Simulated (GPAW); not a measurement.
Entries from a set of simulations; values are calculated unless marked as measured.

**Optical response of MoS2**

Symmetry: P6_3/mmc, No. 194, hexagonal system. Conventional cell: a = 3.169 Å, b = 3.169 Å, c = 12.324 Å, α = 90.00°, β = 90.00°, γ = 120.00°. Nearest to Mo lie 6 S at 2.41 Å. Nearest to S lie 3 Mo at 2.41 Å. Farther neighbours and most contacts between anions are not listed.

```xyz
6
Lattice="3.1690 0.0000 0.0000 -1.5845 2.7444 0.0000 0.0000 0.0000 12.3240" Properties=species:S:1:pos:R:3 pbc="T T T"
Mo    1.5845    0.9148    9.2430
Mo    0.0000    1.8296    3.0810
S     1.5845    0.9148    4.6461
S     0.0000    1.8296   10.8081
S     1.5845    0.9148    1.5159
S     0.0000    1.8296    7.6779
```

```
method                                                                                           : DFT, LDA, plane-wave PAW (GPAW data sets), scalar-relativistic, RPA, optical limit (and 2 further levels or steps)
program                                                                                          : GPAW 26.7.0
settings of one run                                                                              : response mesh 12×12×3, line width 0.15 eV, local field cutoff 50 eV, cutoff 500 eV, RPA kernel
cost                                                                                             : 3 runs, 8.9 min in all on 1 thread of Arm Neoverse V1, shared host (the runs of this entry)
notes                                                                                            : The database entry behind the starting cell differs from later determinations by our own check (about 0.3 % long). In this version of GPAW the matrix elements of the optical limit are incomplete, which can lower ε − 1 by up to a tenth where first-row anions or d states rule, and shift it by more in d metals. Excitons and phonon-assisted transitions are missing; LDA gaps are as a rule too small, which pulls the onset down and ε∞ up. Distinct maxima of Im ε, read by a parabola through the highest points, lie at 2.94 eV (22), 4.04 eV (15) and 10.45 eV (4.1) for E ∥ x.
electronic dielectric constant ε∞, mean over x, y and z (by symmetry where fewer were run) (RPA) : 11.4
main peak of Im epsilon, first axis                                                              : 2.94 eV
```

At this level (LDA, RPA) MoS2 has a mean ε∞ = 11.4 and n = 3.86 at 1550 nm (E ∥ x), and Im ε peaks at 2.9 eV (E ∥ x). On the mesh the gap is 0.81 eV and the least direct gap 1.64 eV, so on this mesh the band edges lie at different points.

[Machine, clock and banner lines and Python warnings are left out of the logs.]

[Logs are printed without paths, hosts, clocks, repeated set-up lines and the standing remarks that a program may print on its own settings, such as how far it seeks lower states.]

[Hosts, paths, dates, database ids (printed as entryN), source tags and the programs' standing remarks are cut or masked in the printed files.]
